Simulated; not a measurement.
## How the geometry moves the gap of ZrO2 (P2_1/c)

Aim: gaps of ZrO2 (P2_1/c) at the database cell and after a full relaxation.

Main program and level: unnamed code; r2SCAN, HSE06 and G0W0, plane waves, PAW.

**Experimental background.**

- Gap 4.85 eV: direct optical gap from Tauc plot, main transition; UV-vis diffuse reflectance, Tauc plot; powder (white zirconia pyrolysed in air at 1400 C, pure monoclinic) (“Dominating role of crystal structure over defect chemistry in black and white zirconia on visible light photocatalytic activity”, 2018, pmc:5882956).

- Gap 4.61 eV: direct optical gap from Tauc plot, main transition; UV-vis diffuse reflectance, Tauc plot; powder (white zirconia pyrolysed in air at 900 C, about 1% tetragonal, some free carbon) (“Dominating role of crystal structure over defect chemistry in black and white zirconia on visible light photocatalytic activity”, 2018, pmc:5882956).

Report form: the programs' logs are mostly left out.

## Step 1: The starting structure

Symmetry: P2_1/c, No. 14, monoclinic system. The conventional cell has a = 5.149 Å, b = 5.202 Å, c = 5.323 Å, α = 90.00°, β = 99.16°, γ = 90.00°. Nearest to Zr lie 7 O at 2.05 to 2.27 Å. O has 4 Zr at 2.15 to 2.27 Å nearest. Nearest to O lie 3 Zr at 2.05 to 2.16 Å. Farther neighbours and most contacts between anions are not listed.

Structure file:

```cif
data_structure
_symmetry_space_group_name_H-M 'P 1'
_symmetry_Int_Tables_number 1
_cell_length_a 5.1487
_cell_length_b 5.2023
_cell_length_c 5.3231
_cell_angle_alpha 90.000
_cell_angle_beta 99.164
_cell_angle_gamma 90.000
_cell_volume 140.76
loop_
_atom_site_label
_atom_site_type_symbol
_atom_site_fract_x
_atom_site_fract_y
_atom_site_fract_z
_atom_site_occupancy
Zr1 Zr 0.27620 0.03970 0.20900 1
Zr2 Zr 0.72380 0.53970 0.29100 1
Zr3 Zr 0.72380 0.96030 0.79100 1
Zr4 Zr 0.27620 0.46030 0.70900 1
O5 O 0.44900 0.75590 0.47920 1
O6 O 0.55100 0.25590 0.02080 1
O7 O 0.55100 0.24410 0.52080 1
O8 O 0.44900 0.74410 0.97920 1
O9 O 0.06940 0.33150 0.34630 1
O10 O 0.93060 0.83150 0.15370 1
O11 O 0.93060 0.66850 0.65370 1
O12 O 0.06940 0.16850 0.84630 1
```

The cell and positions come from the Crystallography Open Database and are kept as given unless a step says otherwise. The default PAW set here is soft_2. Its files were made with PBE.

## Step 2: r2SCAN bands at the given cell

The cheap functional maps the bands first; the places of the edges decide which points the dearer methods must see.

This step: DFT, r2SCAN, plane waves, PAW.

Input file input.yaml:

```yaml
crystal:
  lattice:
    - [5.1487, 0.0, 0.0]
    - [0.0, 5.2023, 0.0]
    - [-0.8477618041, 0.0, 5.2551587544]
  atoms:
    - { symbol: Zr, position: [0.2762, 0.0397, 0.209] }
    - { symbol: Zr, position: [0.7238, 0.5397, 0.291] }
    - { symbol: Zr, position: [0.7238, 0.9603, 0.791] }
    - { symbol: Zr, position: [0.2762, 0.4603, 0.709] }
    - { symbol: O, position: [0.449, 0.7559, 0.4792] }
    - { symbol: O, position: [0.551, 0.2559, 0.0208] }
    - { symbol: O, position: [0.551, 0.2441, 0.5208] }
    - { symbol: O, position: [0.449, 0.7441, 0.9792] }
    - { symbol: O, position: [0.0694, 0.3315, 0.3463] }
    - { symbol: O, position: [0.9306, 0.8315, 0.1537] }
    - { symbol: O, position: [0.9306, 0.6685, 0.6537] }
    - { symbol: O, position: [0.0694, 0.1685, 0.8463] }
kpoints:
  mp_grid: { grid: [4, 4, 4] }
  band_path:
    path:
      - [0.0, 0.0, 0.0]
      - [0.0, 0.5, 0.0]
      - [0.0, 0.5, 0.5]
      - [0.0, 0.0, 0.5]
      - [0.0, 0.0, 0.0]
      - [-0.5, 0.0, 0.5]
      - [-0.5, 0.5, 0.5]
      - [0.0, 0.5, 0.0]
      - [-0.5, 0.5, 0.0]
      - [-0.5, 0.0, 0.0]
      - [0.0, 0.0, 0.0]
    npoints: 10
hamiltonian:
  xc: r2scan
scf:
  occupations: { method: fermi_dirac, width: 0.02 }
  n_extra_bands: 8
output:
  eigenvalues: true
  forces: true
  stress: true
  write_density: true
  write_potential: true
  elf: true
  volumetric_format: npy
```

The run is started by

```sh
$ dft run input.yaml --threads 3 --pin off --max-ram 92160MiB --backend cuda --events-out ev --progress --plain --runs-dir out --devices 1 --max-vram 13GiB
```

The job ended after 8.4 s (1 × NVIDIA H100 80GB HBM3 (shared by 6 runs) with 3 threads of AMD EPYC 7R13 (Zen 3), shared host; peak memory 1.2 GiB; 14 s of CPU time).

Numbers from this step:

| Item | Value |
| --- | --- |
| pressure | 1.415 GPa |
| filled bands | 48 |
| gap | 4.165 eV |
| valence top at | Γ |
| conduction bottom at | Y_2 |
| least direct gap | 4.235 eV |

The gap is indirect, with the least direct gap 0.07 eV higher.

## Step 3: Relaxing cell and ions

A relaxation at this level of theory: leftover forces would pass straight into the levels.

input.yaml, the sections that differ from step 2:

```yaml
kpoints:
  mp_grid: { grid: [4, 4, 4] }
scf:
  occupations: { method: fermi_dirac, width: 0.02 }
relax:
  f_tol: 0.01
  max_steps: 60
  cell: {}
output:
  write_density: true
  write_potential: true
  elf: true
  volumetric_format: npy
# crystal, hamiltonian: as in step 2
```

Run time: 43 s. Hardware: 1 × NVIDIA H100 80GB HBM3 (shared by 6 runs) with 3 threads; peak memory 1.1 GiB.

Step by step:

| step | energy less that of the first step (eV) | largest force component (eV/Å) | pressure (GPa) | volume (Å³) |
| --- | --- | --- | --- | --- |
| 1 | 0.0000 | 0.1082 | 1.42 | 140.76 |
| 2 | -0.0068 | 0.0738 | -0.37 | 141.81 |
| 3 | -0.0087 | 0.0389 | -0.26 | 141.79 |
| 4 | -0.0098 | 0.0207 | 0.00 | 141.66 |
| 5 | -0.0100 | 0.0141 | 0.03 | 141.65 |
| 6 | -0.0100 | 0.0045 | -0.01 | 141.67 |
| 7* | -0.0107 | 0.0045 | -0.01 | 141.67 |

Relaxation steps marked * repeat the geometry before them on a plane-wave basis chosen anew for their cell, so energy and pressure can jump there.

Forces are held to the 4 operations that the run works with; a distortion that breaks them can't arise in this run.

| cell as run | before | after | change |
| --- | --- | --- | --- |
| a (Å) | 5.149 | 5.154 | +0.1 % |
| b (Å) | 5.202 | 5.226 | +0.4 % |
| c (Å) | 5.323 | 5.331 | +0.2 % |
| β (°) | 99.16 | 99.41 | +0.2 % |
| volume (Å³/atom) | 11.73 | 11.81 | +0.6 % |

The atoms that moved most (Å, as changes of fractional coordinates times the final cell):

| atom | dx | dy | dz | length |
| --- | --- | --- | --- | --- |
| Zr4 | -0.001 | -0.013 | 0.004 | 0.013 |
| Zr3 | 0.001 | -0.013 | -0.004 | 0.013 |
| Zr1 | -0.001 | 0.013 | 0.004 | 0.013 |
| Zr2 | 0.001 | 0.013 | -0.004 | 0.013 |
| O8 | 0.005 | -0.007 | -0.007 | 0.011 |
| O6 | -0.005 | 0.007 | 0.007 | 0.011 |
| O5 | 0.005 | 0.007 | -0.007 | 0.011 |
| O7 | -0.005 | -0.007 | 0.007 | 0.011 |

## Step 4: r2SCAN at the relaxed cell

Input file input.yaml:

```yaml
crystal:
  lattice:
    - [5.1543377658, 0.0, -0.0111624966]
    - [0.0, 5.2256877603, 0.0]
    - [-0.8600833949, 0.0, 5.2616524649]
  atoms:
    - { symbol: Zr, position: [0.2761453907, 0.0421209668, 0.2097595907] }
    - { symbol: Zr, position: [0.7238546093, 0.5421209668, 0.2902404093] }
    - { symbol: Zr, position: [0.7238546093, 0.9578790332, 0.7902404093] }
    - { symbol: Zr, position: [0.2761453907, 0.4578790332, 0.7097595907] }
    - { symbol: O, position: [0.449683197, 0.7572625278, 0.4778114586] }
    - { symbol: O, position: [0.550316803, 0.2572625278, 0.0221885414] }
    - { symbol: O, position: [0.550316803, 0.2427374722, 0.5221885414] }
    - { symbol: O, position: [0.449683197, 0.7427374722, 0.9778114586] }
    - { symbol: O, position: [0.0687822762, 0.3327405563, 0.3447566787] }
    - { symbol: O, position: [0.9312177238, 0.8327405563, 0.1552433213] }
    - { symbol: O, position: [0.9312177238, 0.6672594437, 0.6552433213] }
    - { symbol: O, position: [0.0687822762, 0.1672594437, 0.8447566787] }
kpoints:
  mp_grid: { grid: [4, 4, 4] }
  band_path:
    path:
      - [0.0, 0.0, 0.0]
      - [0.0, 0.5, 0.0]
      - [0.0, 0.5, 0.5]
      - [0.0, 0.0, 0.5]
      - [0.0, 0.0, 0.0]
      - [-0.5, 0.0, 0.5]
      - [-0.5, 0.5, 0.5]
      - [0.0, 0.5, 0.0]
      - [-0.5, 0.5, 0.0]
      - [-0.5, 0.0, 0.0]
      - [0.0, 0.0, 0.0]
    npoints: 10
hamiltonian:
  xc: r2scan
scf:
  occupations: { method: fermi_dirac, width: 0.02 }
  n_extra_bands: 8
output:
  eigenvalues: true
  forces: true
  stress: true
```

It took 20 s on 1 × NVIDIA H100 80GB HBM3 (shared by 6 runs) with 3 threads; peak memory 1.1 GiB; 39 s of CPU time.

This step gave:

* pressure: -0.01452 GPa
* gap: 4.154 eV
* valence top at: Γ
* conduction bottom at: Y_2
* least direct gap: 4.226 eV

The gap is indirect, with the least direct gap 0.07 eV higher.

## Step 5: HSE06 at the relaxed cell

HSE06 mixes in a quarter of exact exchange at short range. Exchange couples all pairs of k points, which makes a full band path dear, so levels are read on the mesh and at chosen points.

This step: DFT, HSE06, plane waves, PAW.

Changes to input.yaml since step 4:

```diff
@@ -26,14 +26,11 @@
       - [0.0, 0.0, 0.5]
-      - [0.0, 0.0, 0.0]
       - [-0.5, 0.0, 0.5]
       - [-0.5, 0.5, 0.5]
-      - [0.0, 0.5, 0.0]
       - [-0.5, 0.5, 0.0]
       - [-0.5, 0.0, 0.0]
-      - [0.0, 0.0, 0.0]
-    npoints: 10
+    npoints: 1
 hamiltonian:
-  xc: r2scan
+  xc: hse06
 scf:
-  occupations: { method: fermi_dirac, width: 0.02 }
+  occupations: { method: fixed }
   n_extra_bands: 8
@@ -41,3 +38,5 @@
   eigenvalues: true
-  forces: true
-  stress: true
+  write_density: true
+  write_potential: true
+  elf: true
+  volumetric_format: npy
```

Run time: 79 s. Hardware: 1 × NVIDIA H100 80GB HBM3 (shared by 6 runs) with 3 threads; peak memory 1.8 GiB; 1.9 min of CPU time.

Numbers from this step:

* gap: 5.206 eV
* valence top at: Γ
* conduction bottom at: Y_2
* least direct gap: 5.284 eV

The gap stands +1.05 eV against r2SCAN.

## Step 6: G0W0 at the relaxed cell

Now the one-shot GW correction: screening in the RPA, then the self-energy of the levels asked for.

This step: G0W0 on r2SCAN, plane waves, PAW.

Changes to input.yaml since step 5:

```diff
@@ -20,23 +20,11 @@
   mp_grid: { grid: [4, 4, 4] }
-  band_path:
-    path:
-      - [0.0, 0.0, 0.0]
-      - [0.0, 0.5, 0.0]
-      - [0.0, 0.5, 0.5]
-      - [0.0, 0.0, 0.5]
-      - [-0.5, 0.0, 0.5]
-      - [-0.5, 0.5, 0.5]
-      - [-0.5, 0.5, 0.0]
-      - [-0.5, 0.0, 0.0]
-    npoints: 1
 hamiltonian:
-  xc: hse06
+  xc: r2scan
 scf:
   occupations: { method: fixed }
-  n_extra_bands: 8
-output:
-  eigenvalues: true
-  write_density: true
-  write_potential: true
-  elf: true
-  volumetric_format: npy
+gw:
+  n_empty_bands: 361
+  ecut_chi: 108
+  qp_bands: [v4, c4]
+  qp_kpoints: band_edges
+  screening: { model: contour_deformation }
```

The job ended after 2.1 min (1 × NVIDIA H100 80GB HBM3 (shared by 6 runs) with 3 threads; peak memory 2.6 GiB; 3.7 min of CPU time).

Numbers from this step:

```yaml
bands_summed: 409
rpa_eps_infinity_on_this_mesh_eigenvalues: 4.304, 4.682, 4.692
plane_waves_in_the_screening_matrix: 367
g0w0_gap_on_the_mesh: 5.242 eV
k_of_the_valence_top: 0, 0, 0
k_of_the_conduction_bottom: -0.5, 0, 0
starting_gap_on_the_mesh: 4.154 eV
least_direct_g0w0_gap_on_the_computed_points: 5.327 eV
```

The gap on the mesh goes from 4.15 eV to 5.24 eV, a correction of +1.09 eV. Between the two edge states, bare exchange in place of the xc potential would open the gap by 10.39 eV, and correlation takes back 9.30 eV.

## Step 7: G0W0 at the given cell

Input file input.yaml:

```yaml
crystal:
  lattice:
    - [5.1487, 0.0, 0.0]
    - [0.0, 5.2023, 0.0]
    - [-0.8477618041, 0.0, 5.2551587544]
  atoms:
    - { symbol: Zr, position: [0.2762, 0.0397, 0.209] }
    - { symbol: Zr, position: [0.7238, 0.5397, 0.291] }
    - { symbol: Zr, position: [0.7238, 0.9603, 0.791] }
    - { symbol: Zr, position: [0.2762, 0.4603, 0.709] }
    - { symbol: O, position: [0.449, 0.7559, 0.4792] }
    - { symbol: O, position: [0.551, 0.2559, 0.0208] }
    - { symbol: O, position: [0.551, 0.2441, 0.5208] }
    - { symbol: O, position: [0.449, 0.7441, 0.9792] }
    - { symbol: O, position: [0.0694, 0.3315, 0.3463] }
    - { symbol: O, position: [0.9306, 0.8315, 0.1537] }
    - { symbol: O, position: [0.9306, 0.6685, 0.6537] }
    - { symbol: O, position: [0.0694, 0.1685, 0.8463] }
kpoints:
  mp_grid: { grid: [4, 4, 4] }
hamiltonian:
  xc: r2scan
scf:
  occupations: { method: fixed }
gw:
  n_empty_bands: 358
  ecut_chi: 108
  qp_bands: [v4, c4]
  qp_kpoints: band_edges
  screening: { model: contour_deformation }
```

It took 63 s on 1 × NVIDIA H100 80GB HBM3 (shared by 6 runs) with 3 threads; peak memory 2.6 GiB.

This step gave:

| Item | Value |
| --- | --- |
| bands summed | 406 |
| RPA ε∞ on this mesh (eigenvalues) | 4.323, 4.685, 4.698 |
| plane waves in the screening matrix | 363 |
| G0W0 gap on the mesh | 5.255 eV |
| k of the valence top | 0, 0, 0 |
| k of the conduction bottom | -0.5, 0, 0 |
| starting gap on the mesh | 4.165 eV |
| least direct G0W0 gap on the computed points | 5.337 eV |

The gap on the mesh goes from 4.17 eV to 5.26 eV, a correction of +1.09 eV. Between the two edge states, bare exchange in place of the xc potential would open the gap by 10.40 eV, and correlation takes back 9.31 eV.

## Step 8: Together

G0W0 rows are gaps on the mesh, lowered by the amount that the mesh misses the start's edges, a rough step that assumes the same correction there.

| level | given cell (eV) | relaxed cell (eV) | change (eV) |
| --- | --- | --- | --- |
| r2SCAN | 4.17 | 4.15 | −0.01 |
| HSE06 | - | 5.21 | - |
| G0W0@r2SCAN | 5.26 | 5.24 | −0.01 |

## Step 9: Outcome

```json
{
  "volume change": "+0.6 %",
  "r2SCAN, given cell": "4.17 eV",
  "r2SCAN, relaxed cell": "4.15 eV",
  "HSE06, relaxed cell": "5.21 eV",
  "G0W0@r2SCAN, relaxed cell": "5.24 eV",
  "G0W0@r2SCAN, given cell": "5.26 eV",
  "known limits": "not at the basis limit; no spin-orbit coupling"
}
```

In words: Relaxation changes the volume by +0.6 % and the gap by −0.01 eV (r2SCAN) and −0.01 eV (G0W0@r2SCAN). Bands and cutoff are finite, so the gap is not at the basis limit. The miss can reach some tenths of an eV and take either sign; the mesh is an error of its own. The many-body steps are scalar-relativistic: spin-orbit coupling is not in them.

[Paths, hosts, dates, memory and timing lines, banners, echoed tables and standing remarks are left out of the program output.]

[Logs are printed without paths, hosts, clocks, repeated set-up lines and the standing remarks that a program may print on its own settings, such as how far it seeks lower states.]

[Runs of the session that timed out or met a known fault of the program may be left out.]

[Cells called generated may have been cut or substituted from an entry of the Crystallography Open Database or the Materials Project.]

[Hosts, paths, dates, database ids (printed as entryN), source tags and the programs' standing remarks are cut or masked in the printed files.]
